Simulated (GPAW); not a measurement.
# ZnWO4 (P2/c): dielectric function, part 2 of 2

What do local fields and a kernel do to the response of ZnWO4 (P2/c)?

GPAW 26.7.0; LDA and many-body steps on it, plane waves.

So far. Step 3 (RPA response): The static value is 4.93. Step 4 (ALDA response): The static value is 5.01.

## Step 5: RPA response, local-field cutoff (6×4×6 mesh, 176 bands, screening to 100 eV, broadening 0.2 eV)

This step: linear response, RPA, on LDA, plane waves, PAW.

File run.py:

```python
import json
import numpy as np
from gpaw.mpi import world
from gpaw.response.df import DielectricFunction

df = DielectricFunction('full.gpw',
    ecut=100,
    nbands=176,
    eta=0.2,
    frequencies={'type': 'nonlinear', 'domega0': 0.05, 'omega2': 10.0},
    intraband=False,
    txt='df.txt')
res = {'optical': {}, 'eels': []}
for d in 'xyz':
    y0, y = df.get_dielectric_function(direction=d, xc='RPA', filename=None)
    res['optical'][d] = [y0.real, y0.imag, y.real, y.imag]
res['w'] = df.get_frequencies()
for q_c in [[0.8333333333, 0, 0]]:
    res['eels'].append(df.get_eels_spectrum(q_c=q_c, xc='RPA', filename=None))

if world.rank == 0:
    with open('result.json', 'w') as f:
        json.dump(res, f, default=lambda x: x.tolist())
```

On the command line:

```console
$ mpirun -n 4 gpaw python run.py
```

Numbers of over 12 decimals in the logs are rounded to 6 here.

The log of the run:

```text
Using integrator: PointIntegrator
NonLinearFrequencyDescriptor(from 0.000 to 125.607 eV, 406 points)
Nonperiodic BCs:  [False False False]
Using integrator: PointIntegrator
NonLinearFrequencyDescriptor(from 0.000 to 125.607 eV, 406 points)
Nonperiodic BCs:  [False False False]

Calculating chi0 body with:
    Ground state adapter containing:
    Number of spins: 1
    Number of kpoints: 144
    Number of irreducible kpoints: 76
    Number of completely occupied states: 50
    Number of partially occupied states: 50
    Occupied states memory: 20.187378 M / cpu

    Linear response parametrization:
    q_c: [0.0, 0.0, 0.0]
    Number of frequency points: 406
    Planewave cutoff: 100.0
    Number of bands: 176
    Number of planewaves: 287
    Broadening (eta): 0.2
    comm.size: 4
    kncomm.size: 4
    blockcomm.size: 1

    Memory estimate of potentially large arrays:
        chi0_wGG: 510.281586 M / cpu
Integrating chi0 body.

Symmetries of q_c:
    Direct symmetries (Uq -> q): 2
    Indirect symmetries (TUq -> q): 0
In total 2 allowed symmetries.

  [... matrices ...]
76 groups of equivalent kpoints. 47.222222% reduction.

Integral kind: spectral function

Calculating chi0 optical extensions with:
    Ground state adapter containing:
    Number of spins: 1
    Number of kpoints: 144
    Number of irreducible kpoints: 76
    Number of completely occupied states: 50
    Number of partially occupied states: 50
    Occupied states memory: 20.187378 M / cpu

    Linear response parametrization:
    Number of frequency points: 406
    Planewave cutoff: 100.0
    Number of bands: 176
    Number of planewaves: 287
    Broadening (eta): 0.2
Integrating chi0 head and wings.

Symmetries of q_c:
    Direct symmetries (Uq -> q): 2
    Indirect symmetries (TUq -> q): 0
In total 2 allowed symmetries.

  [... matrices ...]
76 groups of equivalent kpoints. 47.222222% reduction.

Integral kind: spectral function wings

Calculating chi0 body with:
    Ground state adapter containing:
    Number of spins: 1
    Number of kpoints: 144
    Number of irreducible kpoints: 76
    Number of completely occupied states: 50
    Number of partially occupied states: 50
    Occupied states memory: 20.187378 M / cpu

    Linear response parametrization:
    q_c: [0.8333333333, 0.0, 0.0]
    Number of frequency points: 406
    Planewave cutoff: 100.0
    Number of bands: 176
    Number of planewaves: 299
    Broadening (eta): 0.2
    comm.size: 4
    kncomm.size: 4
    blockcomm.size: 1

    Memory estimate of potentially large arrays:
        chi0_wGG: 553.845306 M / cpu
Integrating chi0 body.

Symmetries of q_c:
    Direct symmetries (Uq -> q): 1
    Indirect symmetries (TUq -> q): 0
In total 1 allowed symmetries.

  [... matrices ...]
144 groups of equivalent kpoints. 0.0% reduction.

Integral kind: spectral function
```

Elapsed: 2.6 min, on 4 MPI ranks of Intel Xeon 6975P-C (Granite Rapids), shared host; peak memory 7.1 GiB.

Numbers from this step:

| Item | Value |
| --- | --- |
| ε at zero frequency | 4.880 |
| the same without local fields | 5.717 |

The static value is 4.88.

## Step 6: RPA response, fewer bands (6×4×6 mesh, 55 bands, screening to 50 eV, broadening 0.2 eV)

run.py: that of step 5 with these lines changed.

```diff
@@ -6,4 +6,4 @@
 df = DielectricFunction('full.gpw',
-    ecut=100,
-    nbands=176,
+    ecut=50,
+    nbands=55,
     eta=0.2,
@@ -17,3 +17,3 @@
 res['w'] = df.get_frequencies()
-for q_c in [[0.8333333333, 0, 0]]:
+for q_c in []:
     res['eels'].append(df.get_eels_spectrum(q_c=q_c, xc='RPA', filename=None))
```

On the command line:

```console
$ mpirun -n 4 gpaw python run.py
```

The log of the run:

```text
Using integrator: PointIntegrator
NonLinearFrequencyDescriptor(from 0.000 to 79.160 eV, 371 points)
Nonperiodic BCs:  [False False False]
Using integrator: PointIntegrator
NonLinearFrequencyDescriptor(from 0.000 to 79.160 eV, 371 points)
Nonperiodic BCs:  [False False False]

Calculating chi0 body with:
    Ground state adapter containing:
    Number of spins: 1
    Number of kpoints: 144
    Number of irreducible kpoints: 76
    Number of completely occupied states: 50
    Number of partially occupied states: 50
    Occupied states memory: 20.187378 M / cpu

[...]
Ground state adapter containing:
    Number of spins: 1
    Number of kpoints: 144
    Number of irreducible kpoints: 76
    Number of completely occupied states: 50
    Number of partially occupied states: 50
    Occupied states memory: 20.187378 M / cpu

    Linear response parametrization:
    Number of frequency points: 371
    Planewave cutoff: 50.0
    Number of bands: 55
    Number of planewaves: 103
    Broadening (eta): 0.2
Integrating chi0 head and wings.

Symmetries of q_c:
    Direct symmetries (Uq -> q): 2
    Indirect symmetries (TUq -> q): 0
In total 2 allowed symmetries.

  [... matrices ...]
76 groups of equivalent kpoints. 47.222222% reduction.

Integral kind: spectral function wings
```

Wall time 12 s (4 MPI ranks); peak memory 2.2 GiB; 47 s of CPU time.

Numbers from this step:

```yaml
eps_at_zero_frequency: 2.818
the_same_without_local_fields: 3.461
```

## Step 7: RPA response, scissors (6×4×6 mesh, 176 bands, screening to 50 eV, broadening 0.2 eV)

run.py: that of step 6 with these lines changed.

```diff
@@ -7,3 +7,3 @@
     ecut=50,
-    nbands=55,
+    nbands=176,
     eta=0.2,
@@ -11,2 +11,3 @@
     intraband=False,
+    eshift=0.5,
     txt='df.txt')
```

On the command line:

```console
$ mpirun -n 4 gpaw python run.py
```

The log of the run:

```text
Using integrator: PointIntegrator
NonLinearFrequencyDescriptor(from 0.000 to 125.607 eV, 406 points)
Nonperiodic BCs:  [False False False]
Using integrator: PointIntegrator
NonLinearFrequencyDescriptor(from 0.000 to 125.607 eV, 406 points)
Nonperiodic BCs:  [False False False]

Calculating chi0 body with:
    Ground state adapter containing:
    Number of spins: 1
    Number of kpoints: 144
    Number of irreducible kpoints: 76
    Number of completely occupied states: 50
    Number of partially occupied states: 50
    Occupied states memory: 20.187378 M / cpu

[...]
Number of spins: 1
    Number of kpoints: 144
    Number of irreducible kpoints: 76
    Number of completely occupied states: 50
    Number of partially occupied states: 50
    Occupied states memory: 20.187378 M / cpu

    Linear response parametrization:
    Number of frequency points: 406
    Planewave cutoff: 50.0
    Number of bands: 176
    Number of planewaves: 103
    Broadening (eta): 0.2
Integrating chi0 head and wings.

Symmetries of q_c:
    Direct symmetries (Uq -> q): 2
    Indirect symmetries (TUq -> q): 0
In total 2 allowed symmetries.

  [... matrices ...]
76 groups of equivalent kpoints. 47.222222% reduction.

Integral kind: spectral function wings
```

Wall time 80 s (4 MPI ranks); peak memory 2.5 GiB; 5.3 min of CPU time.

This step gave:

- ε at zero frequency: 4.679
- the same without local fields: 5.380

The static value is 4.68.

## Step 8: RPA response, more bands than the file holds (6×4×6 mesh, 528 bands, screening to 30 eV, broadening 0.2 eV)

run.py: that of step 7 with these lines changed.

```diff
@@ -6,4 +6,4 @@
 df = DielectricFunction('full.gpw',
-    ecut=50,
-    nbands=176,
+    ecut=30,
+    nbands=528,
     eta=0.2,
@@ -11,3 +11,2 @@
     intraband=False,
-    eshift=0.5,
     txt='df.txt')
```

On the command line:

```console
$ mpirun -n 4 gpaw python run.py
```

The log of the run:

```text

--- the script ended with ---
AssertionError: (528, 205)
```

The job ended after 13 s (4 MPI ranks; peak memory 0.9 GiB).

The run stopped with an error after 13 s.

The fault put into this input: more bands than the file holds.

## Step 9: The runs together

Times are wall times on 4 MPI ranks of Intel Xeon 6975P-C (Granite Rapids), shared host, good to a factor of about two.

```
                                                                                             run  ε(0)  without local fields     time
                                                                                    RPA response  4.93                  5.72  4.3 min
                                                                                   ALDA response  5.01                  5.72  2.3 min
RPA response, local-field cutoff (6×4×6 mesh, 176 bands, screening to 100 eV, broadening 0.2 eV)  4.88                  5.72  2.6 min
         RPA response, fewer bands (6×4×6 mesh, 55 bands, screening to 50 eV, broadening 0.2 eV)  2.82                  3.46     12 s
           RPA response, scissors (6×4×6 mesh, 176 bands, screening to 50 eV, broadening 0.2 eV)  4.68                  5.38     80 s
```

## Step 10: Summary of results

- RPA response: ε(0) 4.93
- ALDA response: ε(0) 5.01
- RPA response, local-field cutoff (6×4×6 mesh, 176 bands, screening to 100 eV, broadening 0.2 eV): ε(0) 4.88
- RPA response, fewer bands (6×4×6 mesh, 55 bands, screening to 50 eV, broadening 0.2 eV): ε(0) 2.82
- RPA response, scissors (6×4×6 mesh, 176 bands, screening to 50 eV, broadening 0.2 eV): ε(0) 4.68

What this shows: In the optical limit the electronic ε(0) is 4.93, against 5.72 without local fields. ALDA response: ε(0) = 5.01. RPA response, local-field cutoff (6×4×6 mesh, 176 bands, screening to 100 eV, broadening 0.2 eV): ε(0) = 4.88. RPA response, fewer bands (6×4×6 mesh, 55 bands, screening to 50 eV, broadening 0.2 eV): ε(0) = 2.82. RPA response, scissors (6×4×6 mesh, 176 bands, screening to 50 eV, broadening 0.2 eV): ε(0) = 4.68. ε(0) converges slowly with a Γ-centred mesh, and this one is not shown settled. Unless a shift is named, the levels are those of the density functional, and only a kernel with a long-range part can bind an exciton.

[Paths, hosts, dates, memory and timing lines, banners, echoed tables and standing remarks are left out of the program output.]

[Logs are printed without paths, hosts, clocks, repeated set-up lines and the standing remarks that a program may print on its own settings, such as how far it seeks lower states.]

[Runs of the session that timed out or met a known fault of the program may be left out.]

[Hosts, paths, dates, database ids (printed as entryN), source tags and the programs' standing remarks are cut or masked in the printed files.]
